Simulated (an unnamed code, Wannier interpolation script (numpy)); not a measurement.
# Strain and the Hall conductivities of YRh

How sensitive is the Hall response of YRh to the lattice?

Main program and level: unnamed code; LDA, plane waves, spinors with spin–orbit coupling; Wannier interpolation.

### 1. Starting point

It takes space group Pm-3m (No. 221, cubic). The conventional cell has a = 3.407 Å, b = 3.407 Å, c = 3.407 Å, α = 90.00°, β = 90.00°, γ = 90.00°. Nearest to Y lie 8 Rh at 2.95 Å. Rh has 8 Y at 2.95 Å nearest. Farther neighbours are not listed.

The cell is taken from the Crystallography Open Database. 

### 2. SCF on spinors, the unnamed code

A spin Hall current needs spin–orbit coupling here, so the states are spinors from the start. The run fixes the density and the energy scale for the windows of the Wannier step. A path through the zone is solved too, as a test for the model.

Input file input.yaml:

```yaml
crystal:
  lattice:
    - [3.407, 0.0, 0.0]
    - [0.0, 3.407, 0.0]
    - [0.0, 0.0, 3.407]
  atoms:
    - { symbol: "Y", position: [0.5, 0.5, 0.5] }
    - { symbol: Rh, position: [0.0, 0.0, 0.0] }
kpoints:
  mp_grid: { grid: [6, 6, 6] }
  band_path:
    path:
      - [0.0, 0.0, 0.0]
      - [0.0, 0.5, 0.0]
      - [0.5, 0.5, 0.0]
      - [0.0, 0.0, 0.0]
      - [0.5, 0.5, 0.5]
      - [0.0, 0.5, 0.0]
    npoints: 15
scf:
  occupations: { method: fermi_dirac, width: 0.05 }
  n_extra_bands: 26
  max_iter: 120
hamiltonian:
  xc: lda
magnetization:
  noncollinear: true
  spin_orbit: true
output:
  write_bands: true
  eigenvalues: true
checkpoint:
  write: ck
```

Launch:

```
$ dft run input.yaml --threads 4 --pin off --max-ram 9216MiB --backend cpu --events-out ev --progress --plain --runs-dir out
```

Numbers of over 12 decimals in the logs are rounded to 6 here.

Log:

```text
scf.n_extra_bands = 26 over 28 filled bands (N_el = 28.0): the run solves 54 bands
Engine: dft, x86_64-unknown-linux-gnu
Pseudopotentials: kind: paw_fr
Pseudopotential: Y, paw_fr, valence charge 11, recommended cutoff 420 eV (normal), Y.paw#standard-fr
Pseudopotential: Rh, paw_fr, valence charge 17, recommended cutoff 420 eV (normal), Rh.paw#standard-fr
Functional definition: SPW92
[...]
k-point 0: bands = [... 24 lower, 13.6078, 13.6078, 13.8321, 13.8321, 17.5578, 17.5578, 17.5578, 17.5578, ... 22 higher]
  k-point 1: bands = [... 24 lower, 13.6306, 13.6306, 13.8472, 13.8472, 17.1433, 17.1433, 17.6458, 17.6458, ... 22 higher]
  k-point 2: bands = [... 24 lower, 13.6200, 13.6200, 13.9720, 13.9720, 16.2429, 16.2429, 16.9068, 16.9068, ... 22 higher]
  k-point 19: bands = [... 24 lower, 14.3872, 14.3872, 14.3872, 14.3872, 14.7236, 14.7236, 14.7236, 14.7236, ... 22 higher]
[key lines of the parts left out:]
SCF converged after 9 iterations
Magnetization: |M| = 0.0000 μB,  M = (+0.0000, +0.0000, +0.0000) μB
Free energy (F): -10028.209596 eV
Fermi energy:    15.351312 eV
```

Run time: 4.8 s. Hardware: 4 threads of Intel Xeon Platinum 8488C (Sapphire Rapids), shared host; peak memory 0.64 GiB.

This step gave:

* Fermi energy: 15.35 eV

The run, held to time reversal, converged; its Fermi energy lies at 15.35 eV on this program's zero.

### 3. Overlaps and projections

The dense sums are done on a tight-binding model made from this coarse mesh. The frozen window covers the Fermi energy, where the model has to be best; the outer window reaches high to give the trial orbitals states to project on.

Trial orbitals: Y 5s, Y 5p, Y 4d, Rh 5s, Rh 5p and Rh 4d (36 spinor functions). The windows are counted from the Fermi energy of the run before: outer to 34.0 eV above it, frozen to 3.0 eV.

input.yaml, the sections that differ from step 2:

```yaml
kpoints:
  mp_grid: { grid: [6, 6, 6] }
checkpoint:
  read: ck
output:
  wannier:
    kmesh: [4, 4, 4]
    projections:
      - { species: "Y", l: s, shell: 5 }
      - { species: "Y", l: p, shell: 5 }
      - { species: "Y", l: d, shell: 4 }
      - { species: Rh, l: s, shell: 5 }
      - { species: Rh, l: p, shell: 5 }
      - { species: Rh, l: d, shell: 4 }
    seedname: w
    disentanglement: { window: [9.28, 49.37], frozen_window: [9.28, 18.35] }
# crystal, scf, hamiltonian, magnetization: as in step 2
```

Log:

```text
Y: the file doesn't list 5p, so it is added from the neutral free atom; the dataset's partial waves leave at most 1.2e-3 of an orbital's norm unspanned inside its sphere
Rh: the file doesn't list 5p, so it is added from the neutral free atom; the dataset's partial waves leave at most 1.1e-4 of an orbital's norm unspanned inside its sphere
[...]
Crystal: 2 atoms, lattice volume = 39.547 Å³
[...]
k-point 0: bands = [... 24 lower, 13.6078, 13.6078, 13.8321, 13.8321, 17.5578, 17.5578, 17.5578, 17.5578, ... 22 higher]
  k-point 1: bands = [... 24 lower, 13.6306, 13.6306, 13.8472, 13.8472, 17.1433, 17.1433, 17.6458, 17.6458, ... 22 higher]
  k-point 2: bands = [... 24 lower, 13.6200, 13.6200, 13.9720, 13.9720, 16.2429, 16.2429, 16.9068, 16.9068, ... 22 higher]
  k-point 19: bands = [... 24 lower, 14.3872, 14.3872, 14.3872, 14.3872, 14.7236, 14.7236, 14.7236, 14.7236, ... 22 higher]
[key lines of the parts left out:]
SCF converged after 3 iterations
Magnetization: |M| = 0.0000 μB,  M = (+0.0000, +0.0000, +0.0000) μB
Free energy (F): -10028.209596 eV
Fermi energy:    15.351318 eV
```

Elapsed: 10 s, on 4 threads; peak memory 0.84 GiB.

The run warns that some states missed the solver's threshold; the test on the path below shows whether that reached the model.

The run wrote the overlaps, projections and energies for the next step.

### 4. Berry-phase sums

Now the model is summed over the zone. Several meshes show the convergence; the finer ones use the symmetry of the state to skip equivalent points.

A script picks the subspace from the projections, lowers the spread by a short descent, and takes spin and orbital operators from the orthonormalised projections. Pairs of states closer than 0.02 eV are damped in the spin and orbital sums (the key broadening serves the optics alone). Meshes are rounded to multiples of the Wannier mesh, and the results are averaged over the point group, which imposes its zeros and equalities. The tops of the windows are set anew from the energies on the Wannier mesh. 

Input file berry.in:

```
seed = w
model = projections
fermi_energy = 15.35131
temperature = 300
threads = 4
electrons = 12
meshes = 24 24 24  48 48 48  72 72 72
reduce_mesh = true
outer_window = 9.28 47.94
frozen_window = 9.28 18.35
subspace_iterations = 15
spread_steps = 150
start = atomic
broadening = 0.1
bands_file = bands.tsv
path = 0 0 0  0 0.5 0  0.5 0.5 0  0 0 0  0.5 0.5 0.5  0 0.5 0
check_window = 1.5
```

Launch:

```
$ python berry.py berry.in
```

Log:

```text
Wannier interpolation of Berry-phase quantities

 bands 86, functions 36, k-points 64 (4 4 4), neighbours 6
 states in the outer window: 60 to 68; frozen: 16 to 20
 subspace: Omega_I = 36.6988 A^2 after 15 iterations; least singular value of the projections 3.36e-02; spread descent 41 steps; share on the trial orbitals 0.9862
 total spread 58.6023 A^2
   n      centre (A)                     spread (A^2)
   1    1.7035    1.7035    1.7035     1.9858
   2    1.7035    1.7035    1.7035     1.9858
   3    1.7035    1.7035    1.7035     2.6106
   4    1.7035    1.7035    1.7035     2.6106
   5    1.7035    1.7035    1.7035     2.6118
   6    1.7035    1.7035    1.7035     2.6118
[...]
sums are averaged over 96 operations of the point group (48 with time reversal)
 Fermi level of the model for 12 electrons at 300 K: 15.3161 eV (-35 meV from the typed one)

 bands on the path within 1.5 eV of the Fermi level: miss against the run's own, r.m.s. 23.6 meV, largest 134 meV (654 levels)
 model ready after 9 s

 anomalous Hall conductivity at the Fermi level (S/cm)
   mesh            T = 0: yz          zx          xy    |  T: yz          zx          xy       seconds   points summed
   24   24   24          0.0         0.0         0.0  |         0.0         0.0         0.0      10.1     13824
   48   48   48          0.0         0.0         0.0  |         0.0         0.0         0.0       4.1      5376
   72   72   72          0.0         0.0         0.0  |         0.0         0.0         0.0      10.1     14080
 mesh 24 24 24: spin Hall z:xy x:yz y:zx    1240.3    1240.3    1240.3; orbital    1557.6    1557.6    1557.6; Nernst   0.000   0.000   0.000
 mesh 48 48 48: spin Hall z:xy x:yz y:zx    1533.4    1533.4    1533.4; orbital    1535.0    1535.0    1535.0; Nernst   0.000   0.000   0.000
 mesh 72 72 72: spin Hall z:xy x:yz y:zx    1257.9    1257.9    1257.9; orbital    1512.8    1512.8    1512.8; Nernst   0.000   0.000   0.000
 largest part removed by the averaging on the shifted mesh 24 24 24 (noise of model and mesh): ahc 0, shc 459, ohc 562

 at the Fermi level, T = 300 K: states below 12.000, density of states 0.976 /eV a cell
[...]
plasma energies xx yy zz (eV):    3.948    3.948    3.948
[...]
spin Hall conductivity ((hbar/e) S/cm); rows current, columns field
   x         0.0        0.0        0.0
             0.0        0.0     1257.9
             0.0    -1257.9        0.0
   y         0.0        0.0    -1257.9
             0.0        0.0        0.0
          1257.9        0.0        0.0
   z         0.0     1257.9        0.0
         -1257.9        0.0        0.0
             0.0        0.0        0.0
 orbital (atom-centred) Hall conductivity ((hbar/e) S/cm); rows current, columns field
   x         0.0        0.0        0.0
             0.0        0.0     1512.8
             0.0    -1512.8        0.0
   y         0.0        0.0    -1512.8
             0.0        0.0        0.0
          1512.8        0.0        0.0
   z         0.0     1512.8        0.0
         -1512.8        0.0        0.0
             0.0        0.0        0.0
[...]
done after 33 s
```

Run time: 33 s. Hardware: 4 threads; peak memory 0.33 GiB; 1.9 min of CPU time.

Counting electrons on the dense mesh moves the Fermi energy by -35 meV from the typed one; the mesh and smearing of the self-consistent run and the miss of the model all enter. All sums of the script use the moved value.

The model follows the run's bands within 1.5 eV of the Fermi energy to 24 meV r.m.s. and 134 meV at worst, inside the 50 and 400 meV that were set as limits.

On the meshes from coarse to fine the spin Hall component z:xy at 300 K reads 1240, 1533 and 1258 (hbar/e) S/cm. The last step changes it by about 22 %, so the sum is not converged.

T = 300 K, mesh [72, 72, 72]. Spin Hall conductivity, z:xy = x:yz = y:zx against shift of the Fermi energy, zero at the neutral filling:

| shift of the Fermi energy (eV) | spin Hall conductivity, z:xy = x:yz = y:zx ((hbar/e) S/cm) |
| --- | --- |
| -1.50 | 593 |
| -1.35 | 217 |
| -1.20 | 94.9 |
| -1.05 | 53.2 |
| -0.95 | 53.2 |
| -0.80 | 110 |
| -0.65 | 175 |
| -0.50 | 176 |
| -0.35 | 210 |
| -0.20 | 413 |
| -0.05 | 1040 |
| 0.00 | 1258 |
| 0.05 | 1171 |
| 0.20 | 416 |
| 0.35 | 241 |
| 0.50 | 196 |
| 0.65 | 179 |
| 0.80 | 180 |
| 0.95 | 186 |
| 1.05 | 182 |
| 1.20 | 163 |
| 1.35 | 137 |
| 1.50 | 121 |

### 5. SCF on spinors, the unnamed code

The cell is changed (volume strain -0.060, counted from the unstrained cell), and the chain is run anew.

The cell differs from the one that the last finished run ended in (a 3.407 → 3.337 Å, b 3.407 → 3.337 Å, c 3.407 → 3.337 Å).

input.yaml, the sections that differ from step 3:

```yaml
crystal:
  lattice:
    - [3.33744987, 0.0, 0.0]
    - [0.0, 3.33744987, 0.0]
    - [0.0, 0.0, 3.33744987]
  atoms:
    - { symbol: "Y", position: [0.5, 0.5, 0.5] }
    - { symbol: Rh, position: [0.0, 0.0, 0.0] }
kpoints:
  mp_grid: { grid: [6, 6, 6] }
  band_path:
    path:
      - [0.0, 0.0, 0.0]
      - [0.0, 0.5, 0.0]
      - [0.5, 0.5, 0.0]
      - [0.0, 0.0, 0.0]
      - [0.5, 0.5, 0.5]
      - [0.0, 0.5, 0.0]
    npoints: 15
output:
  write_bands: true
  eigenvalues: true
checkpoint:
  write: ck
# scf, hamiltonian, magnetization: as in step 3
```

Launch:

```
$ dft run input.yaml --threads 4 --pin off --max-ram 9216MiB --backend cpu --events-out ev --progress --plain --runs-dir out
```

Log:

```text
[...]
Crystal: 2 atoms, lattice volume = 37.174 Å³
Basis set: ecut = 420 eV, 739 PW (Γ)
Bands: 54, of which v1, the nominal top of the filled ones, is band 28 counted from 1 (27 counted from 0)
Symmetry: 48 space group operations + 48 with time reversal
[...]
k-points: 20 of 216
Projection manifold: j_resolved (fully-relativistic pseudo-atomic orbitals)
[...]
k-point 0: bands = [... 24 lower, 14.6570, 14.6570, 14.8825, 14.8825, 18.8395, 18.8395, 18.8395, 18.8395, ... 22 higher]
  k-point 1: bands = [... 24 lower, 14.6833, 14.6833, 14.9026, 14.9026, 18.3700, 18.3700, 18.9623, 18.9623, ... 22 higher]
  k-point 2: bands = [... 24 lower, 14.6793, 14.6793, 15.0446, 15.0446, 17.3609, 17.3609, 18.2766, 18.2766, ... 22 higher]
  k-point 19: bands = [... 24 lower, 15.4309, 15.4309, 15.4309, 15.4309, 15.8849, 15.8849, 15.8849, 15.8849, ... 22 higher]
[key lines of the parts left out:]
SCF converged after 9 iterations
Magnetization: |M| = 0.0000 μB,  M = (+0.0000, +0.0000, +0.0000) μB
Free energy (F): -10028.245884 eV
Fermi energy:    16.580233 eV
```

Elapsed: 4.5 s, on 4 threads; peak memory 0.61 GiB; 16 s of CPU time.

Read from the output:

| Quantity | Value |
| --- | --- |
| Fermi energy | 16.58 eV |

The run, held to time reversal, converged; its Fermi energy lies at 16.58 eV on this program's zero.

### 6. Overlaps and projections

The Wannier step is made anew for this run.

Trial orbitals: Y 5s, Y 5p, Y 4d, Rh 5s, Rh 5p and Rh 4d (36 spinor functions). The windows are counted from the Fermi energy of the run before: outer to 35.5 eV above it, frozen to 3.0 eV.

input.yaml, the sections that differ from step 5:

```yaml
kpoints:
  mp_grid: { grid: [6, 6, 6] }
checkpoint:
  read: ck
output:
  wannier:
    kmesh: [4, 4, 4]
    projections:
      - { species: "Y", l: s, shell: 5 }
      - { species: "Y", l: p, shell: 5 }
      - { species: "Y", l: d, shell: 4 }
      - { species: Rh, l: s, shell: 5 }
      - { species: Rh, l: p, shell: 5 }
      - { species: Rh, l: d, shell: 4 }
    seedname: w
    disentanglement: { window: [10.3, 52.04], frozen_window: [10.3, 19.58] }
# crystal, scf, hamiltonian, magnetization: as in step 5
```

Log:

```text
[...]
Crystal: 2 atoms, lattice volume = 37.174 Å³
Basis set: ecut = 420 eV, 739 PW (Γ)
Bands: 54, of which v1, the nominal top of the filled ones, is band 28 counted from 1 (27 counted from 0)
Symmetry: 48 space group operations + 48 with time reversal
[...]
k-points: 20 of 216
Projection manifold: j_resolved (fully-relativistic pseudo-atomic orbitals)
[...]
k-point 0: bands = [... 24 lower, 14.6570, 14.6570, 14.8824, 14.8824, 18.8395, 18.8395, 18.8395, 18.8395, ... 22 higher]
  k-point 1: bands = [... 24 lower, 14.6833, 14.6833, 14.9026, 14.9026, 18.3700, 18.3700, 18.9623, 18.9623, ... 22 higher]
  k-point 2: bands = [... 24 lower, 14.6792, 14.6792, 15.0445, 15.0445, 17.3609, 17.3609, 18.2765, 18.2765, ... 22 higher]
  k-point 19: bands = [... 24 lower, 15.4310, 15.4310, 15.4310, 15.4310, 15.8849, 15.8849, 15.8849, 15.8849, ... 22 higher]
[key lines of the parts left out:]
SCF converged after 3 iterations
Magnetization: |M| = 0.0000 μB,  M = (+0.0000, +0.0000, +0.0000) μB
Free energy (F): -10028.245884 eV
Fermi energy:    16.580196 eV
```

Elapsed: 9.9 s, on 4 threads; peak memory 0.83 GiB.

The run warns that some states missed the solver's threshold; the test on the path below shows whether that reached the model.

The run wrote the overlaps, projections and energies for the next step.

### 7. Berry-phase sums

The script again builds its own model from the overlaps and sums it.

Input file berry.in:

```
seed = w
model = projections
fermi_energy = 16.58023
temperature = 300
threads = 4
electrons = 12
meshes = 24 24 24  52 52 52  76 76 76
reduce_mesh = true
outer_window = 10.3 50.00
frozen_window = 10.3 19.58
subspace_iterations = 15
spread_steps = 150
start = atomic
broadening = 0.05
bands_file = bands.tsv
path = 0 0 0  0 0.5 0  0.5 0.5 0  0 0 0  0.5 0.5 0.5  0 0.5 0
check_window = 1.5
```

Launch:

```
$ python berry.py berry.in
```

Log:

```text
Wannier interpolation of Berry-phase quantities

 bands 86, functions 36, k-points 64 (4 4 4), neighbours 6
 states in the outer window: 60 to 68; frozen: 16 to 20
 subspace: Omega_I = 36.1980 A^2 after 15 iterations; least singular value of the projections 2.69e-02; spread descent 140 steps; share on the trial orbitals 0.9859
 total spread 43.3043 A^2
   n      centre (A)                     spread (A^2)
   1    0.7257    1.6686    1.6687     1.4404
   2    1.6684    0.7257    1.6688     1.4404
   3    1.6688    1.6687    2.6117     1.4405
   4    1.6687    1.6688    2.6116     1.4406
   5    2.6117    1.6686    1.6687     1.4404
   6    0.7259    1.6687    1.6687     1.4405
[...]
sums are averaged over 96 operations of the point group (48 with time reversal)
 Fermi level of the model for 12 electrons at 300 K: 16.5336 eV (-47 meV from the typed one)

 bands on the path within 1.5 eV of the Fermi level: miss against the run's own, r.m.s. 48.9 meV, largest 263 meV (540 levels)
 model ready after 17 s

 anomalous Hall conductivity at the Fermi level (S/cm)
   mesh            T = 0: yz          zx          xy    |  T: yz          zx          xy       seconds   points summed
   24   24   24          0.0         0.0         0.0  |         0.0         0.0         0.0      11.4     13824
   52   52   52          0.0         0.0         0.0  |         0.0         0.0         0.0       4.9      5376
   76   76   76          0.0         0.0         0.0  |         0.0         0.0         0.0      12.4     14080
 mesh 24 24 24: spin Hall z:xy x:yz y:zx    1204.6    1204.6    1204.6; orbital    1944.7    1944.7    1944.7; Nernst   0.000   0.000   0.000
 mesh 52 52 52: spin Hall z:xy x:yz y:zx    1300.8    1300.8    1300.8; orbital    1903.7    1903.7    1903.7; Nernst   0.000   0.000   0.000
 mesh 76 76 76: spin Hall z:xy x:yz y:zx    1093.8    1093.8    1093.8; orbital    1816.4    1816.4    1816.4; Nernst   0.000   0.000   0.000
 largest part removed by the averaging on the shifted mesh 24 24 24 (noise of model and mesh): ahc 11, shc 316, ohc 733

 at the Fermi level, T = 300 K: states below 12.000, density of states 1.034 /eV a cell
[...]
plasma energies xx yy zz (eV):    4.203    4.203    4.203
[...]
spin Hall conductivity ((hbar/e) S/cm); rows current, columns field
   x         0.0        0.0        0.0
             0.0        0.0     1093.8
             0.0    -1093.8        0.0
   y         0.0        0.0    -1093.8
             0.0        0.0        0.0
          1093.8        0.0        0.0
   z         0.0     1093.8        0.0
         -1093.8        0.0        0.0
             0.0        0.0        0.0
 orbital (atom-centred) Hall conductivity ((hbar/e) S/cm); rows current, columns field
   x         0.0        0.0        0.0
             0.0        0.0     1816.4
             0.0    -1816.4        0.0
   y         0.0        0.0    -1816.4
             0.0        0.0        0.0
          1816.4        0.0        0.0
   z         0.0     1816.4        0.0
         -1816.4        0.0        0.0
             0.0        0.0        0.0
[...]
done after 46 s
```

It took 46 s on 4 threads; peak memory 0.44 GiB.

Counting electrons on the dense mesh moves the Fermi energy by -47 meV from the typed one; the mesh and smearing of the self-consistent run and the miss of the model all enter. All sums of the script use the moved value.

The model follows the run's bands within 1.5 eV of the Fermi energy to 49 meV r.m.s. and 263 meV at worst, inside the 50 and 400 meV that were set as limits.

On the meshes from coarse to fine the spin Hall component z:xy at 300 K reads 1205, 1301 and 1094 (hbar/e) S/cm. The last step changes it by about 19 %, so the sum is not converged.

(Continued in part 2 of 2.)

[Logs and program files are shortened in this print: banners, set-up blocks, solver, clock and traceback lines can be left out without a mark of their own.]

[Logs are printed without paths, hosts, clocks, repeated set-up lines and the standing remarks that a program may print on its own settings, such as how far it seeks lower states.]

[Hosts, paths, dates, database ids (printed as entryN), source tags and the programs' standing remarks are cut or masked in the printed files.]

[Where a cell is said to come from a database of computed structures, the database is the Materials Project.]

[Lattice constants of own cells that a recipe calls measured were typed without a cited source.]
